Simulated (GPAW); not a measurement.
# A GW run on AlH3 (R-3c) in GPAW, with inputs changed

A base run on AlH3 (R-3c), then changed inputs.

Method: LDA and many-body steps on it, plane waves, in GPAW 26.7.0.

## (1) Starting point

Symmetry: R-3c, No. 167, trigonal system. Conventional cell: a = 4.449 Å, b = 4.449 Å, c = 11.804 Å, α = 90.00°, β = 90.00°, γ = 120.00°. Nearest to Al lie 6 H at 1.72 Å. Nearest to H lie 2 Al at 1.72 Å. Farther neighbours are not listed.

Structure file:

```cif
data_structure
_symmetry_space_group_name_H-M 'R-3c:H'
_symmetry_Int_Tables_number 167
_cell_length_a 4.4493
_cell_length_b 4.4493
_cell_length_c 11.8037
_cell_angle_alpha 90.000
_cell_angle_beta 90.000
_cell_angle_gamma 120.000
_cell_volume 202.36
loop_
_atom_site_label
_atom_site_type_symbol
_atom_site_symmetry_multiplicity
_atom_site_Wyckoff_symbol
_atom_site_fract_x
_atom_site_fract_y
_atom_site_fract_z
_atom_site_occupancy
Al1 Al 6 b 0.00000 0.00000 0.50000 1
H1 H 18 e 0.96133 0.66667 0.41667 1
```

The cell and positions come from the Crystallography Open Database and are kept as given unless a step says otherwise.

## (2) Base

This step: GPAW 26.7.0; G0W0 on LDA, plane waves, PAW.

G0W0 replaces the xc potential by the self-energy, built once from these orbitals. Only a window of levels is corrected, while the sums run over the empty bands that the input names.

The input, run.py:

```python
import json
import numpy as np
from gpaw.mpi import world
from gpaw.response.g0w0 import G0W0

gw = G0W0('full.gpw',
    filename='gw',
    kpts=[0, 4],
    bands=(4, 8),
    ecut=65,
    nbands=80,
    integrate_gamma='WS',
    mpa={'npoles': 4, 'wrange': [0, 40], 'varpi': 20.0, 'eta0': 0.01, 'eta_rest': 1.0, 'alpha': 1})
gw.calculate()
res = {mode: {k: v for k, v in r.items() if k != 'sigma_eskwn'}
       for mode, r in gw.all_results.items()}

if world.rank == 0:
    with open('result.json', 'w') as f:
        json.dump(res, f, default=lambda x: x.tolist())
```

Started as:

```bash
mpirun -n 4 gpaw python run.py
```

Numbers of over 12 decimals in the logs are rounded to 6 here.

The program printed:

```text
Using integrator: PointIntegrator
FrequencyGridDescriptor(from 0.000+0.010j to 40.000+20.000j eV, 8 points)
Nonperiodic BCs:  [False False False]
Using integrator: PointIntegrator
FrequencyGridDescriptor(from 0.000+0.010j to 40.000+20.000j eV, 8 points)
Nonperiodic BCs:  [False False False]
  ___  _ _ _
 |   || | | |
 | | || | | |
 |__ ||_____|
 |___|

BZ k-points: Symmetries present (total): 6

  [... matrices ...]
64 k-points: 4 x 4 x 4 Monkhorst-Pack grid + [1/8,1/8,1/8]
14 k-points in the irreducible part of the Brillouin zone
       k-points in crystal coordinates                weights
   0:     0.00000000    0.00000000    0.00000000          1/64
   1:     0.25000000    0.00000000   -0.25000000          6/64
   2:     0.25000000    0.00000000    0.00000000          6/64
   3:     0.25000000    0.25000000   -0.25000000          6/64
   4:     0.25000000    0.25000000    0.00000000          6/64
   5:     0.25000000    0.25000000    0.25000000          2/64
   6:     0.50000000    0.00000000    0.00000000          3/64
   7:     0.50000000    0.00000000    0.25000000          6/64
   8:     0.50000000    0.25000000   -0.25000000          6/64
   9:     0.50000000    0.25000000    0.00000000          6/64
          ...
  13:     0.50000000    0.50000000    0.50000000          1/64

Distributing spins, k-points and bands (1 x 2 x 4) over 4 processes
Number of blocks: 1

Quasi particle states:
k-points (IBZ indices): [0, 4]
Band range: (4, 8)
  [... matrices ...]
Computational parameters:
Plane wave cut-off: 65 eV
Number of bands: 80
Coulomb cutoff: None
Broadening: 0.1 eV

fxc modes: GW
Kernel: RPA
Using multipole approximation:
  Number of poles: 4
  Energy range: Re(E[-1]) = 1.470 Hartree
  Imaginary range: Im(E[-1]) = 0.735 Hartree
  Imaginary shift: Im(E[1]) = 0.037 Hartree
  Imaginary Origin shift: Im(E[0])= 0.000 Hartree
Summing all q:

Calculating screened Coulomb potential
No Coulomb truncation
FrequencyGridDescriptor(from 0.000+0.010j to 40.000+20.000j eV, 8 points)
Removing empty qpoint cache files...

Calculating chi0 body with:
    Ground state adapter containing:
    Number of spins: 1
    Number of kpoints: 64
    Number of irreducible kpoints: 14
    Number of completely occupied states: 6
    Number of partially occupied states: 6
    Occupied states memory: 1.802032 M / cpu

    Linear response parametrization:
    q_c: [0.0, 0.0, 0.0]
    Number of frequency points: 8
    Planewave cutoff: 65.0
    Number of bands: 80
    Number of planewaves: 71
    Broadening (eta): 1e-06
    comm.size: 4
    kncomm.size: 4
    blockcomm.size: 1

    Memory estimate of potentially large arrays:
        chi0_wGG: 0.615356 M / cpu
Integrating chi0 body.

Symmetries of q_c:
    Direct symmetries (Uq -> q): 6
    Indirect symmetries (TUq -> q): 0
In total 6 allowed symmetries.

  [... matrices ...]
14 groups of equivalent kpoints. 78.125% reduction.

Integral kind: response function
Integrating chi0 head and wings.

Symmetries of q_c:
    Direct symmetries (Uq -> q): 6
    Indirect symmetries (TUq -> q): 0
In total 6 allowed symmetries.

  [... matrices ...]
14 groups of equivalent kpoints. 78.125% reduction.

Integral kind: response function wings

Calculating chi0 body with:
    Ground state adapter containing:
    Number of spins: 1
    Number of kpoints: 64
    Number of irreducible kpoints: 14
    Number of completely occupied states: 6
    Number of partially occupied states: 6
    Occupied states memory: 1.802032 M / cpu

    Linear response parametrization:
[... the further q-points ...]

Results:
f:      Occupation numbers
eps:     KS-eigenvalues [eV]
vxc:     KS vxc [eV]
exx:     Exact exchange [eV]
sigma:   Self-energies [eV]
dsigma:  Self-energy derivatives
Z:       Renormalization factors
qp:      QP-energies [eV]

k-point 0 (0): (0.000, 0.000, 0.000)                GW
band       f     eps     vxc     exx   sigma  dsigma       Z      qp
                                                                   GW
   4   1.000   0.511 -11.891 -15.286   2.178  -0.289   0.776  -0.434
   5   1.000   0.511 -11.891 -15.286   2.178  -0.289   0.776  -0.434
   6   0.000   2.518 -12.899  -8.374  -3.078  -0.249   0.801   3.677
   7   0.000   6.178  -8.528  -3.651  -3.839  -0.237   0.809   7.017

k-point 1 (4): (0.250, 0.250, 0.000)                GW
band       f     eps     vxc     exx   sigma  dsigma       Z      qp
                                                                   GW
   4   1.000  -1.386 -11.657 -15.511   2.581  -0.323   0.756  -2.350
   5   1.000   0.559 -11.704 -14.965   2.087  -0.286   0.777  -0.354
   6   0.000   4.706 -12.820  -8.074  -3.362  -0.265   0.791   5.801
   7   0.000   6.043  -8.873  -4.155  -3.715  -0.239   0.807   6.852
```

Run time: 48 s. Hardware: 4 MPI ranks of Intel Xeon Platinum 8488C (Sapphire Rapids), shared host; peak memory 1 GiB.

Numbers from this step:

* G0W0 gap on the points computed: 4.030 eV
* least direct G0W0 gap on the computed points: 4.110 eV
* Z at the valence top: 0.7774
* Z at the conduction bottom: 0.8007
* starting gap on the mesh: 1.959 eV
* k of the valence top: 0.25, 0.25, 0
* k of the conduction bottom: 0, 0, 0

The gap on the mesh goes from 1.96 eV to 4.03 eV, a correction of +2.07 eV.

## (3) Number of poles

Changes to run.py since step 2:

```diff
@@ -12,3 +12,3 @@
     integrate_gamma='WS',
-    mpa={'npoles': 4, 'wrange': [0, 40], 'varpi': 20.0, 'eta0': 0.01, 'eta_rest': 1.0, 'alpha': 1})
+    mpa={'npoles': 2, 'wrange': [0, 30], 'varpi': 20.0, 'eta0': 0.01, 'eta_rest': 1.0, 'alpha': 1})
 gw.calculate()
```

Started as:

```bash
mpirun -n 4 gpaw python run.py
```

The program printed:

```text
Using integrator: PointIntegrator
FrequencyGridDescriptor(from 0.000+0.010j to 30.000+20.000j eV, 4 points)
Nonperiodic BCs:  [False False False]
Using integrator: PointIntegrator
FrequencyGridDescriptor(from 0.000+0.010j to 30.000+20.000j eV, 4 points)
Nonperiodic BCs:  [False False False]
  ___  _ _ _
 |   || | | |
 | | || | | |
 |__ ||_____|
 |___|

BZ k-points: Symmetries present (total): 6

  [... matrices ...]
64 k-points: 4 x 4 x 4 Monkhorst-Pack grid + [1/8,1/8,1/8]
14 k-points in the irreducible part of the Brillouin zone
       k-points in crystal coordinates                weights
   0:     0.00000000    0.00000000    0.00000000          1/64
   1:     0.25000000    0.00000000   -0.25000000          6/64
   2:     0.25000000    0.00000000    0.00000000          6/64
[...]
9:     0.50000000    0.25000000    0.00000000          6/64
          ...
  13:     0.50000000    0.50000000    0.50000000          1/64

Distributing spins, k-points and bands (1 x 2 x 4) over 4 processes
Number of blocks: 1

Quasi particle states:
k-points (IBZ indices): [0, 4]
Band range: (4, 8)
  [... matrices ...]
Computational parameters:
Plane wave cut-off: 65 eV
Number of bands: 80
Coulomb cutoff: None
Broadening: 0.1 eV

fxc modes: GW
Kernel: RPA
Using multipole approximation:
  Number of poles: 2
  Energy range: Re(E[-1]) = 1.102 Hartree
  Imaginary range: Im(E[-1]) = 0.735 Hartree
  Imaginary shift: Im(E[1]) = 0.037 Hartree
  Imaginary Origin shift: Im(E[0])= 0.000 Hartree
Summing all q:

Calculating screened Coulomb potential
No Coulomb truncation
FrequencyGridDescriptor(from 0.000+0.010j to 30.000+20.000j eV, 4 points)
Removing empty qpoint cache files...

Calculating chi0 body with:
    Ground state adapter containing:
    Number of spins: 1
[...]
Number of frequency points: 4
    Planewave cutoff: 65.0
    Number of bands: 80
    Number of planewaves: 71
    Broadening (eta): 1e-06
    comm.size: 4
    kncomm.size: 4
    blockcomm.size: 1

    Memory estimate of potentially large arrays:
        chi0_wGG: 0.307678 M / cpu
Integrating chi0 body.

Symmetries of q_c:
    Direct symmetries (Uq -> q): 6
    Indirect symmetries (TUq -> q): 0
In total 6 allowed symmetries.

  [... matrices ...]
14 groups of equivalent kpoints. 78.125% reduction.

Integral kind: response function
Integrating chi0 head and wings.

Symmetries of q_c:
    Direct symmetries (Uq -> q): 6
    Indirect symmetries (TUq -> q): 0
In total 6 allowed symmetries.

  [... matrices ...]
14 groups of equivalent kpoints. 78.125% reduction.

Integral kind: response function wings

Calculating chi0 body with:
    Ground state adapter containing:
    Number of spins: 1
    Number of kpoints: 64
    Number of irreducible kpoints: 14
    Number of completely occupied states: 6
    Number of partially occupied states: 6
    Occupied states memory: 1.802032 M / cpu

    Linear response parametrization:
[... the further q-points ...]

Results:
f:      Occupation numbers
eps:     KS-eigenvalues [eV]
vxc:     KS vxc [eV]
exx:     Exact exchange [eV]
sigma:   Self-energies [eV]
dsigma:  Self-energy derivatives
Z:       Renormalization factors
qp:      QP-energies [eV]

k-point 0 (0): (0.000, 0.000, 0.000)                GW
band       f     eps     vxc     exx   sigma  dsigma       Z      qp
                                                                   GW
   4   1.000   0.511 -11.891 -15.286   2.159  -0.272   0.786  -0.461
   5   1.000   0.511 -11.891 -15.286   2.159  -0.272   0.786  -0.461
   6   0.000   2.518 -12.899  -8.374  -3.102  -0.240   0.806   3.665
[...]
k-point 1 (4): (0.250, 0.250, 0.000)                GW
band       f     eps     vxc     exx   sigma  dsigma       Z      qp
                                                                   GW
[...]
6   0.000   4.706 -12.820  -8.074  -3.376  -0.251   0.799   5.802
   7   0.000   6.043  -8.873  -4.155  -3.737  -0.228   0.815   6.842
```

Run time: 43 s. Hardware: 4 MPI ranks; peak memory 1.1 GiB; 2.8 min of CPU time.

This step gave:

- G0W0 gap on the points computed: 4.047 eV
- least direct G0W0 gap on the computed points: 4.126 eV
- Z at the valence top: 0.7875
- Z at the conduction bottom: 0.8062
- starting gap on the mesh: 1.959 eV
- k of the valence top: 0.25, 0.25, 0
- k of the conduction bottom: 0, 0, 0

Against G0W0 in GPAW (4×4×4 mesh, 80 bands, screening to 65 eV, multipole), the gap moves by +0.016 eV.

## (4) Side by side

Times are wall times on 4 MPI ranks of Intel Xeon Platinum 8488C (Sapphire Rapids), shared host, good to a factor of about two.

```csv
run,mesh,bands,screening cutoff (eV),DFT gap (eV),gap on the mesh (eV),direct (eV),time
base,4×4×4,80,65,1.959,4.030,4.110,48 s
number of poles,4×4×4,80,65,1.959,4.047,4.126,43 s
```

## (5) Summary of results

```
base            : 4.030 eV
number of poles : 4.047 eV
known limits    : not at the basis limit
```

Number of poles: +0.016 eV against base. Bands and cutoff are finite, so the gap is not at the basis limit. The miss can reach some tenths of an eV and take either sign; the mesh is an error of its own. These stock PAW sets were not made for GW. In the G0W0 runs levels were corrected at 2 k points alone, so a gap called «on the mesh» is the least over those, and an edge elsewhere would be missed.

[Paths, hosts, dates, memory and timing lines, banners, echoed tables and standing remarks are left out of the program output.]

[Logs are printed without paths, hosts, clocks, repeated set-up lines and the standing remarks that a program may print on its own settings, such as how far it seeks lower states.]

[Runs of the session that timed out or met a known fault of the program may be left out.]

[Hosts, paths, dates, database ids (printed as entryN), source tags and the programs' standing remarks are cut or masked in the printed files.]
